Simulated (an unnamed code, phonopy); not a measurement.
## Cu (Copper): free energy at 300 K against volume, fitted and tested on a withheld row

System: Cu (Copper), 1 Cu in the cell, space group Fm-3m. From the study “Quasi-harmonic thermodynamics of Cu (Copper, Fm-3m)”.

Method: DFT LDA, scalar-relativistic, plane waves, PAW (unnamed code). The q-mesh is coarse, and the expansion can converge slowly with it. C_P at room temperature is 97 % of the classical 3R an atom; C_V is 95 %, and the rest is expansion work. In this metal the study includes the electrons' free energy, which adds a term that grows with temperature, so the heat capacities need not level off at 3R.

Computed values, one withheld:

```
volume (Å³/atom)  free energy at 300 K (meV/atom)
          10.891                             6.68
          11.056                                ?
           11.32                             9.26
           11.54                            16.93
          11.765                            28.53
```

Q: Choose a law, fit it, and give the withheld free energy at 300 K (volume = 11.056 Å³/atom).

**Law.** Energy against volume follows the Birch–Murnaghan form, which is a polynomial in the Eulerian strain: second order (which fixes B′ at 4), a parabola in t = (V/11.32)^(−2/3) − 1. In symbols, E = c0 + c1 t + c2 t², with free energy at 300 K in meV/atom.

**Fit.** Least squares on 4 rows gives c0 = 9.2836, c1 = -433.97 and c2 = 12802.7.

```
volume (Å³/atom)          t  computed     fit  computed − fit
          10.891   0.026091      6.68   6.676           0.004
           11.32          0      9.26   9.284          -0.024
           11.54   -0.01275     16.93  16.898           0.032
          11.765  -0.025378     28.53  28.542          -0.012
```

The slope vanishes at t = 0.01695, so the minimum lies at V = 11.32 × (1 + t)^(−3/2) = 11.04 Å³/atom. There B = V d²E/dV² = (4/9)(1 + t)² (d²E/dt²) / V = 171 GPa.

**Prediction.** At volume = 11.056 Å³/atom, t = 0.015856, so the law predicts 5.621 meV/atom. The computed value is 5.57 meV/atom, 0.051 below the prediction. The row lies between fitted rows, so this is an interpolation.

Wall times in the study that this comes from, which may hold more runs than are used here (unnamed code, LDA, Cu, 1 atom), all on 8 threads of Arm Neoverse V1, shared host:

| run | k-mesh | cutoff | q-mesh | wall time |
| --- | --- | --- | --- | --- |
| SCF | 8×8×8 | 420 eV | – | 0.79 s |
| cell relaxation | 10×10×10 | 420 eV | – | 0.91 s |
| cell relaxation | 20×20×20 | 420 eV | – | 1.5 s |
| cell relaxation | 24×24×24 | 420 eV | – | 2 s |
| DFPT phonons and thermal expansion | 24×24×24 | 487.2 eV | 3×3×3 | 8.1 min |

[Logs are printed without paths, hosts, clocks, repeated set-up lines and the standing remarks that a program may print on its own settings, such as how far it seeks lower states.]

[Hosts, paths, dates, database ids (printed as entryN), source tags and the programs' standing remarks are cut or masked in the printed files.]

[A step with changed settings may run another functional than the one named; its input shows which.]
